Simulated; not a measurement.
# ZrRu/ZrZn superlattice along [110] (96 atoms): cheaper and dearer calculations compared

Aim: see how far forces, energy and pressure of ZrRu/ZrZn superlattice along [110] (96 atoms) move when the settings change, and what each change costs. A setting counts as converged where the r.m.s. difference of forces stays under 1 % of the r.m.s. force.

Program: an electronic-structure code. Level of theory: Kohn-Sham DFT, PBE, PAW (set soft_2), plane waves. Results are calculated unless marked as measured.

Report form: the programs' logs are mostly left out.

## 1. Starting point

The cell holds 96 atoms: 48 Zr, 40 Ru and 8 Zn. Its edges and angles: a = 6.589 Å, b = 9.318 Å, c = 27.559 Å, α = 90.0°, β = 90.0°, γ = 90.0°. It derives from ZrRu and ZrZn. CsCl-type lattice with in-plane constant 3.2945 Å; 5 periods of ZrRu and 1 of ZrZn along [110], 2 x 2 in-plane cells; the two parts stretched along z by 0.9787 and 1.0215; no plane holds both Ru and Zn; every coordinate displaced by a Gaussian of 0.03 Å. Regions: ZrRu, 80 atoms (40 Zr and 40 Ru); ZrZn, 16 atoms (8 Zn and 8 Zr).

Before any run, some limits are plain. The host structure and its lattice constant were typed by rule, without a check against the phase diagram.

## 2. Plane-wave single point

This run is the reference for what follows, at a cutoff of 420 eV.

input.yaml

```yaml
crystal:
  lattice:
    - [6.589, 0.0, 0.0]
    - [0.0, 9.31825, 0.0]
    - [0.0, 0.0, 27.55874]
  atoms:
    - { symbol: Zr, position: [0.99692, 8.0e-05, 0.99982] }
    - { symbol: Ru, position: [0.25563, 0.00058, 0.08199] }
    - { symbol: Zr, position: [0.49377, 0.99799, 0.99925] }
    - { symbol: Ru, position: [0.75536, 0.00373, 0.0827] }
    - { symbol: Zr, position: [0.00168, 0.49473, 0.99989] }
    - { symbol: Ru, position: [0.24956, 0.49804, 0.08241] }
    - { symbol: Zr, position: [0.49644, 0.50353, 0.99832] }
    - { symbol: Ru, position: [0.74579, 0.50041, 0.08208] }
    - { symbol: Zr, position: [0.0066, 0.24996, 0.08246] }
    - { symbol: Ru, position: [0.24927, 0.24974, 0.16569] }
    - { symbol: Zr, position: [0.49112, 0.25166, 0.08274] }
    - { symbol: Ru, position: [0.75388, 0.25521, 0.16598] }
    - { symbol: Zr, position: [0.00123, 0.00519, 0.1659] }
    - { symbol: Ru, position: [0.25247, 0.00387, 0.24819] }
    - { symbol: Zr, position: [0.50048, 0.99598, 0.16516] }
    - { symbol: Ru, position: [0.74874, 0.00173, 0.24787] }
    - { symbol: Zr, position: [0.00053, 0.75165, 0.08449] }
    - { symbol: Ru, position: [0.24181, 0.74644, 0.16564] }
    - { symbol: Zr, position: [0.4979, 0.75125, 0.08303] }
    - { symbol: Ru, position: [0.7561, 0.75078, 0.16543] }
    - { symbol: Zr, position: [0.00152, 0.50026, 0.1649] }
    - { symbol: Ru, position: [0.24996, 0.50042, 0.24886] }
    - { symbol: Zr, position: [0.4992, 0.49972, 0.16641] }
    - { symbol: Ru, position: [0.7489, 0.49491, 0.24932] }
    - { symbol: Zr, position: [0.0074, 0.25491, 0.24807] }
    - { symbol: Ru, position: [0.2468, 0.25098, 0.33] }
    - { symbol: Zr, position: [0.50343, 0.24917, 0.24787] }
    - { symbol: Ru, position: [0.75166, 0.24845, 0.33106] }
    - { symbol: Zr, position: [0.99778, 0.99665, 0.32941] }
    - { symbol: Ru, position: [0.25261, 0.99733, 0.41476] }
    - { symbol: Zr, position: [0.50868, 0.00122, 0.3323] }
    - { symbol: Ru, position: [0.75159, 0.00093, 0.41328] }
    - { symbol: Zr, position: [0.00647, 0.7477, 0.24993] }
    - { symbol: Ru, position: [0.2554, 0.75034, 0.3316] }
    - { symbol: Zr, position: [0.49401, 0.75136, 0.24989] }
    - { symbol: Ru, position: [0.74207, 0.7508, 0.32995] }
    - { symbol: Zr, position: [0.00292, 0.50412, 0.33197] }
    - { symbol: Ru, position: [0.25363, 0.50159, 0.41415] }
    - { symbol: Zr, position: [0.49962, 0.4949, 0.33115] }
    - { symbol: Ru, position: [0.74745, 0.49925, 0.41418] }
    - { symbol: Zr, position: [0.00184, 0.24743, 0.41435] }
    - { symbol: Ru, position: [0.26205, 0.24767, 0.49603] }
    - { symbol: Zr, position: [0.49174, 0.24722, 0.41514] }
    - { symbol: Ru, position: [0.75397, 0.25293, 0.49654] }
    - { symbol: Zr, position: [0.00666, 0.00069, 0.49639] }
    - { symbol: Ru, position: [0.24335, 0.99625, 0.57866] }
    - { symbol: Zr, position: [0.50367, 0.99766, 0.49555] }
    - { symbol: Ru, position: [0.74647, 0.9944, 0.57808] }
    - { symbol: Zr, position: [0.00218, 0.74636, 0.41303] }
    - { symbol: Ru, position: [0.259, 0.7514, 0.4961] }
    - { symbol: Zr, position: [0.51202, 0.75436, 0.41457] }
    - { symbol: Ru, position: [0.75357, 0.75164, 0.4977] }
    - { symbol: Zr, position: [0.00136, 0.49863, 0.4962] }
    - { symbol: Ru, position: [0.24847, 0.50194, 0.57979] }
    - { symbol: Zr, position: [0.49721, 0.49048, 0.49979] }
    - { symbol: Ru, position: [0.75772, 0.5008, 0.57898] }
    - { symbol: Zr, position: [0.00331, 0.25314, 0.58049] }
    - { symbol: Ru, position: [0.24715, 0.2483, 0.66086] }
    - { symbol: Zr, position: [0.49929, 0.24868, 0.58183] }
    - { symbol: Ru, position: [0.75267, 0.25663, 0.66222] }
    - { symbol: Zr, position: [0.99762, 0.00079, 0.66213] }
    - { symbol: Ru, position: [0.24509, 0.00275, 0.74458] }
    - { symbol: Zr, position: [0.4931, 0.99703, 0.66341] }
    - { symbol: Ru, position: [0.75612, 0.00224, 0.74564] }
    - { symbol: Zr, position: [0.99647, 0.74793, 0.579] }
    - { symbol: Ru, position: [0.25102, 0.74536, 0.66] }
    - { symbol: Zr, position: [0.49828, 0.75104, 0.57901] }
    - { symbol: Ru, position: [0.74881, 0.74483, 0.66146] }
    - { symbol: Zr, position: [0.99743, 0.49923, 0.661] }
    - { symbol: Ru, position: [0.24368, 0.50565, 0.7451] }
    - { symbol: Zr, position: [0.4988, 0.50191, 0.66234] }
    - { symbol: Ru, position: [0.75033, 0.50205, 0.74572] }
    - { symbol: Zr, position: [0.99009, 0.24564, 0.74383] }
    - { symbol: Zn, position: [0.25691, 0.25645, 0.82647] }
    - { symbol: Zr, position: [0.50394, 0.24687, 0.74439] }
    - { symbol: Zn, position: [0.75165, 0.25341, 0.82668] }
    - { symbol: Zr, position: [0.00087, 0.00253, 0.82827] }
    - { symbol: Zn, position: [0.24789, 0.99779, 0.91316] }
    [... 12 atom lines left out ...]
    - { symbol: Zr, position: [0.50362, 0.25321, 0.91356] }
    - { symbol: Ru, position: [0.76275, 0.2494, 0.99955] }
    - { symbol: Zr, position: [0.00105, 0.75689, 0.91569] }
    - { symbol: Ru, position: [0.25536, 0.7493, 0.00084] }
    - { symbol: Zr, position: [0.49925, 0.75081, 0.91425] }
    - { symbol: Ru, position: [0.75157, 0.74891, 0.99923] }
kpoints:
  mp_grid: { grid: [3, 2, 1] }
hamiltonian:
  xc: pbe
scf:
  occupations: { method: fermi_dirac, width: 0.1 }
output:
  forces: true
  stress: true
  populations: true
  dos:
    method: { smearing: { sigma: 0.08 } }
    de: 0.1
    projected:
      site_lists:
        Ru: [Ru]
        Zn: [Zn]
        Zr: [Zr]
        ZrRu: [0, 1, 2, 3, 4, 5, 6, 7, 8, 9, 10, 11, 12, 13, 14, 15, 16, 17, 18, 19, 20, 21, 22, 23, 24, 25, 26, 27, 28, 29, 30, 31, 32, 33, 34, 35, 36, 37, 38, 39, 40, 41, 42, 43, 44, 45, 46, 47, 48, 49, 50, 51, 52, 53, 54, 55, 56, 57, 58, 59, 60, 61, 62, 63, 64, 65, 66, 67, 68, 69, 70, 71, 72, 74, 80, 82, 89, 91, 93, 95]
        ZrZn: [73, 75, 76, 77, 78, 79, 81, 83, 84, 85, 86, 87, 88, 90, 92, 94]
  eigenvalues: true
  write_density: true
  write_potential: true
  volumetric_format: npy
  elf: true
```

On the command line:

```bash
> dft run input.yaml --threads 8 --pin off --max-ram 15872MiB --backend cpu --events-out ev --progress --plain --runs-dir out
```

Run time: 1.8 min. Hardware: 8 threads of AMD EPYC 9R45, shared host; peak memory 10 GiB; 13 min of CPU time.

The program notes that it cut back its work space to fit the memory limit.

Read from the output:

```
free energy                             : -462578.7397 eV
free energy per atom                    : -4818.5285 eV/atom
SCF cycles                              : 11
pressure                                : 0.6744 GPa
r.m.s. force component                  : 0.3258 eV/Å
longest force                           : 1.27 eV/Å
Fermi energy                            : 17.69 eV
levels partly filled by over 2 per cent : 86
spilling of the projection              : 0.007516
```

The r.m.s. force component of 0.33 eV/Å and the pressure of 0.67 GPa set the scale for the differences below.

## 3. Support functions medium

With localised support functions most steps grow linearly with size, though the diagonalisation grows faster unless the density matrix is cut; this run measures error and cost at this size. The level medium gives here a grid of 30×48×144 points and a radius of 3.93 Å.

This step: Kohn-Sham DFT, PBE, PAW (set soft_2), localised support functions (medium).

input.yaml, the sections that differ from step 2:

```yaml
scf:
  occupations: { method: fermi_dirac, width: 0.1 }
  eigensolver: { kind: { support_functions: { accuracy: medium } } }
  mixing: { beta: 0.2 }
  max_iter: 150
output:
  forces: true
  stress: true
# crystal, kpoints, hamiltonian: as in step 2
```

Elapsed: 2 min, on 8 threads; peak memory 4.8 GiB; 15 min of CPU time.

The program notes that the band table was not solved further than the SCF left it and it switched symmetry off.

Keys that differ from the reference: support_functions.accuracy = "medium", scf.max_iter = 150 and scf.mixing.beta = 0.2.

Forces differ from the reference by 0.84 meV/Å r.m.s., 0.26 % of their size, well within a tolerance of 1 %; the energy by -1.5 meV/atom.

## 4. Functional revPBE

This functional strengthens the gradient correction of exchange, which tends to weaken binding against PBE.

This step: Kohn-Sham DFT, revPBE, PAW (set soft_2), plane waves.

input.yaml, the sections that differ from step 3:

```yaml
hamiltonian:
  xc: revpbe
scf:
  occupations: { method: fermi_dirac, width: 0.1 }
output:
  forces: true
  stress: true
  populations: true
  dos:
    method: { smearing: { sigma: 0.1 } }
    de: 0.1
    projected:
      site_lists:
        Ru: [Ru]
        Zn: [Zn]
        Zr: [Zr]
        ZrRu: [0, 1, 2, 3, 4, 5, 6, 7, 8, 9, 10, 11, 12, 13, 14, 15, 16, 17, 18, 19, 20, 21, 22, 23, 24, 25, 26, 27, 28, 29, 30, 31, 32, 33, 34, 35, 36, 37, 38, 39, 40, 41, 42, 43, 44, 45, 46, 47, 48, 49, 50, 51, 52, 53, 54, 55, 56, 57, 58, 59, 60, 61, 62, 63, 64, 65, 66, 67, 68, 69, 70, 71, 72, 74, 80, 82, 89, 91, 93, 95]
        ZrZn: [73, 75, 76, 77, 78, 79, 81, 83, 84, 85, 86, 87, 88, 90, 92, 94]
  eigenvalues: true
# crystal, kpoints: as in step 3
```

The job ended after 98 s (8 threads; peak memory 10 GiB).

Forces differ from the reference by 5.8 meV/Å r.m.s., 1.8 % of their size; the pressure by +2.3 GPa.

## 5. RPW86 exchange with PBE correlation+rVV10

The model changes to rPW86 exchange with PBE correlation+rVV10: the semilocal functional is swapped along with the treatment of dispersion, so the differences belong to both.

This step: Kohn-Sham DFT, rPW86 exchange with PBE correlation+rVV10, PAW (set soft_2), plane waves.

Changes to input.yaml since step 4:

```diff
@@ -10,3 +10,4 @@
 hamiltonian:
-  xc: revpbe
+  xc: { exchange: rpw86, correlation: pbe }
+  dispersion: rvv10
 scf:
```

It took 1.7 min on 8 threads; peak memory 10 GiB.

Keys that differ from the reference: hamiltonian.dispersion = "rvv10", hamiltonian.xc removed, hamiltonian.xc.correlation = "pbe" and hamiltonian.xc.exchange = "rpw86".

Forces differ from the reference by 47 meV/Å r.m.s., 14 % of their size; the pressure by +3.3 GPa.

## 6. Cutoff 600 eV

A higher cutoff tests whether the basis of the reference is converged. It goes from 420 to 600 eV.

This step: Kohn-Sham DFT, PBE, PAW (set soft_2), plane waves.

Changes to input.yaml since step 5:

```diff
@@ -10,4 +10,3 @@
 hamiltonian:
-  xc: { exchange: rpw86, correlation: pbe }
-  dispersion: rvv10
+  xc: pbe
 scf:
@@ -17,5 +16,5 @@
   stress: true
-  populations: true
+  populations: intrinsic
   dos:
-    method: { smearing: { sigma: 0.1 } }
+    method: { smearing: { sigma: 0.08 } }
     de: 0.1
@@ -29 +28,3 @@
   eigenvalues: true
+basis:
+  ecutwfc: "600 eV"
```

The job ended after 2.8 min (8 threads; peak memory 11 GiB; 21 min of CPU time).

The program notes that it cut back its work space to fit the memory limit.

Forces differ from the reference by 0.08 meV/Å r.m.s., 0.025 % of their size, well within a tolerance of 1 %; the energy by -1.5 meV/atom. It took 2.8 min and 11 cycles; the reference's time can't be set against it, since the two runs asked for unlike analyses.

## 7. Γ point alone

Γ alone is the cheapest sampling; it is sound only if the cell is large enough.

Changes to input.yaml since step 6:

```diff
@@ -8,3 +8,3 @@
 kpoints:
-  mp_grid: { grid: [3, 2, 1] }
+  mp_grid: { grid: [1, 1, 1] }
 hamiltonian:
@@ -28,3 +28 @@
   eigenvalues: true
-basis:
-  ecutwfc: "600 eV"
```

It took 13 s on 8 threads; peak memory 3.5 GiB; 96 s of CPU time.

Forces differ from the reference by 158 meV/Å r.m.s., 49 % of their size, far over a tolerance of 1 %; the energy by +196 meV/atom and the pressure by -0.17 GPa. The setting is coarser than the default on purpose.

## 8. Support functions low

The level low is asked for. Here it resolves to the same grid and radius as in the run with support functions medium, so the basis is not new.

This step: Kohn-Sham DFT, PBE, PAW (set soft_2), localised support functions (low).

input.yaml, the sections that differ from step 7:

```yaml
kpoints:
  mp_grid: { grid: [3, 2, 1] }
scf:
  occupations: { method: fermi_dirac, width: 0.1 }
  eigensolver: { kind: { support_functions: { accuracy: low } } }
  mixing: { beta: 0.2 }
  max_iter: 150
output:
  forces: true
  stress: true
# crystal, hamiltonian: as in step 7
```

Run time: 1.7 min. Hardware: 8 threads; peak memory 4.8 GiB; 13 min of CPU time.

Keys that differ from the reference: support_functions.accuracy = "low", scf.max_iter = 150 and scf.mixing.beta = 0.2.

Forces differ from the reference by 1.3 meV/Å r.m.s., 0.40 % of their size, within a tolerance of 1 %; the energy by -1.5 meV/atom.

## 9. What each setting buys

Differences are against the plane-wave reference (Kohn-Sham DFT, PBE, PAW (set soft_2), plane waves), whose r.m.s. force component is 0.326 eV/Å. Energies are set beside the reference only for runs with its functional, potentials and electron count. The program adds a Pulay correction for the finite basis to its stress, so pressure follows the cutoff otherwise than in a code without one. Times are for 8 threads of AMD EPYC 9R45, shared host. The reference's time includes the DOS, ELF and grids, which some other runs skip.

| run | Δ force, r.m.s. (meV/Å) | share of r.m.s. force (%) | Δ energy (meV/atom) | Δ pressure (GPa) | cycles | time | host memory (GiB) |
| --- | --- | --- | --- | --- | --- | --- | --- |
| reference | - | - | - | - | 11 | 1.8 min | 10 |
| support functions medium | 0.838 | 0.257 | -1.45 | 0.0157 | 19 | 2 min | 4.8 |
| functional revPBE | 5.75 | 1.76 | - | 2.26 | 11 | 98 s | 10 |
| rPW86 exchange with PBE correlation+rVV10 | 47.1 | 14.5 | - | 3.25 | 10 | 1.7 min | 10 |
| cutoff 600 eV | 0.08 | 0.0245 | -1.52 | -0.0099 | 11 | 2.8 min | 11 |
| Γ point alone | 158 | 48.6 | 196 | -0.174 | 11 | 13 s | 3.5 |
| support functions low | 1.31 | 0.404 | -1.45 | 0.0159 | 16 | 1.7 min | 4.8 |

## 10. The reference in detail

With the settings judged, the reference run is read for its physics.

Length of the force by element:

| element | coordination | atoms | mean length of the force (eV/Å) | spread | least | most |
| --- | --- | --- | --- | --- | --- | --- |
| Ru | all | 40 | 0.431 | 0.196 | 0.0937 | 0.895 |
| Zn | all | 8 | 0.446 | 0.131 | 0.294 | 0.655 |
| Zr | all | 48 | 0.589 | 0.26 | 0.0759 | 1.27 |

By region:

| region | atoms | mean length of the force (eV/Å) |
| --- | --- | --- |
| ZrRu | 80 | 0.514 |
| ZrZn | 16 | 0.497 |

Density of states as counts of states in windows of 1 eV (from the Fermi level), total and the larger projections:

| from (eV) | to (eV) | total | ZrRu | Ru d | Zr d | ZrZn | Zn d | Zr s |
| --- | --- | --- | --- | --- | --- | --- | --- | --- |
| -14 | -8 | 0.0 | 0.0 | 0.0 | 0.0 | 0.0 | 0.0 | 0.0 |
| -8 | -7 | 76.4 | 0.8 | 0.1 | 1.3 | 75.5 | 73.0 | 1.0 |
| -7 | -6 | 9.0 | 2.5 | 0.0 | 0.1 | 6.4 | 4.9 | 2.1 |
| -6 | -5 | 14.4 | 9.0 | 0.6 | 1.6 | 5.4 | 0.3 | 5.5 |
| -5 | -4 | 64.9 | 60.2 | 24.4 | 18.5 | 4.6 | 0.2 | 9.3 |
| -4 | -3 | 124.3 | 118.3 | 72.0 | 35.3 | 5.3 | 0.2 | 8.1 |
| -3 | -2 | 156.7 | 147.7 | 109.4 | 38.2 | 7.4 | 0.2 | 2.3 |
| -2 | -1 | 121.7 | 109.2 | 77.3 | 28.6 | 8.9 | 0.2 | 5.4 |
| -1 | 0 | 40.4 | 28.0 | 9.7 | 21.5 | 8.9 | 0.2 | 3.6 |
| 0 | 1 | 91.2 | 75.9 | 35.9 | 45.8 | 11.5 | 0.1 | 2.5 |

The curve was stored every 0.100 eV, coarse against its broadening of 0.08 eV, so these counts are rough.

The stored curve holds about 608 of the 1312 electrons; the rest, give or take the few that broadening carries across the Fermi level, lie in deeper levels below its range.

The levels nearest the highest filled one (over half full), pooled over k-points and spins:

| level less the highest filled one (eV) | occupation |
| --- | --- |
| -0.0604 | 1.32 |
| -0.0564 | 1.30 |
| -0.0487 | 1.27 |
| -0.0344 | 1.20 |
| -0.0316 | 1.19 |
| 0 | 1.03 |
| 0.0185 | 0.941 |
| 0.0216 | 0.926 |
| 0.0263 | 0.903 |
| 0.0392 | 0.839 |
| 0.0495 | 0.789 |
| 0.066 | 0.712 |

Planar average of the electrostatic potential energy along the normal, with the Fermi level as zero, after a running mean with a triangular window 4 Å wide at its base:

| height (Å) | potential energy (eV) |
| --- | --- |
| 0.0 | -11.05 |
| 0.7 | -11.24 |
| 1.6 | -11.28 |
| 2.3 | -11.38 |
| 3.2 | -11.34 |
| 3.9 | -11.36 |
| 4.7 | -11.40 |
| 5.5 | -11.32 |
| 6.3 | -11.37 |
| 7.0 | -11.48 |
| 7.9 | -11.48 |
| 8.6 | -11.50 |
| 9.3 | -11.42 |
| 10.2 | -11.30 |
| 10.9 | -11.36 |
| 11.8 | -11.44 |
| 12.5 | -11.40 |
| 13.3 | -11.44 |
| 14.1 | -11.43 |
| 14.9 | -11.38 |
| 15.6 | -11.45 |
| 16.5 | -11.49 |
| 17.2 | -11.47 |
| 18.1 | -11.47 |
| 18.8 | -11.33 |
| 19.5 | -11.26 |
| 20.4 | -11.26 |
| 21.1 | -10.67 |
| 22.0 | -9.49 |
| 22.7 | -8.66 |
| 23.5 | -8.15 |
| 24.3 | -8.09 |
| 25.1 | -8.33 |
| 25.8 | -8.82 |
| 26.7 | -9.93 |
| 27.4 | -10.92 |

Electrostatic potential energy in the ca plane at fractional y = 0.000, with atoms of Zr and Ru and Zn within 0.2 Å of it. With pseudopotentials it is smooth inside the atoms' cores, unlike the true potential.

Ten even steps from '0' (-73 eV) to '9' (19 eV), each cell a mean:
```
99986312689999997411479999998521368999999851
88998656899988998644789988899754689998999975
35899888998535899888899732589988899976689998
01699999996101589999998400279999999864569999
01699999996000489999998300169999999854569999
13799989997302699999999621489988999865679999
68998767899767899877899877899865789998899987
99986323799999998533589999998522479999999863
99985102589999997310379999998410269999999841
99986213689999997411479999998521379999999851
88998546899989998644689988999755689999999874
35899888998645899888899744699988999976789988
01699999997200589999998400279999999864579999
00599999996100489999998300179999999854469999
13799989997301699999998511489998999865679999
67998666899756899866899866899876789987899987
99996323689999998523589999998632479999999863
99985101589999997300379999998510268999999841
```
Columns run along c (16.0 Å, from fractional 0.42 to 1.00 of the cell; values clipped at the 3rd and 97th percentile), rows up along a (6.6 Å). Atoms in or near the plane, at fractional coordinates: Zr at (0.00, 0.00), Zr at (0.00, 0.49), Zr at (0.50, 0.01), Ru at (0.58, 0.24), Zr at (0.50, 0.50), Ru at (0.58, 0.75), Zr at (0.66, 0.00), Ru at (0.74, 0.25), Zr at (0.66, 0.49), Ru at (0.75, 0.76), Zr at (0.83, 0.00), Zn at (0.91, 0.25), Zr at (0.83, 0.51), Zn at (0.91, 0.76).

[end of part 1 of 2]

[Logs are printed without paths, hosts, clocks, repeated set-up lines and the standing remarks that a program may print on its own settings, such as how far it seeks lower states.]

[Hosts, paths, dates, database ids (printed as entryN), source tags and the programs' standing remarks are cut or masked in the printed files.]
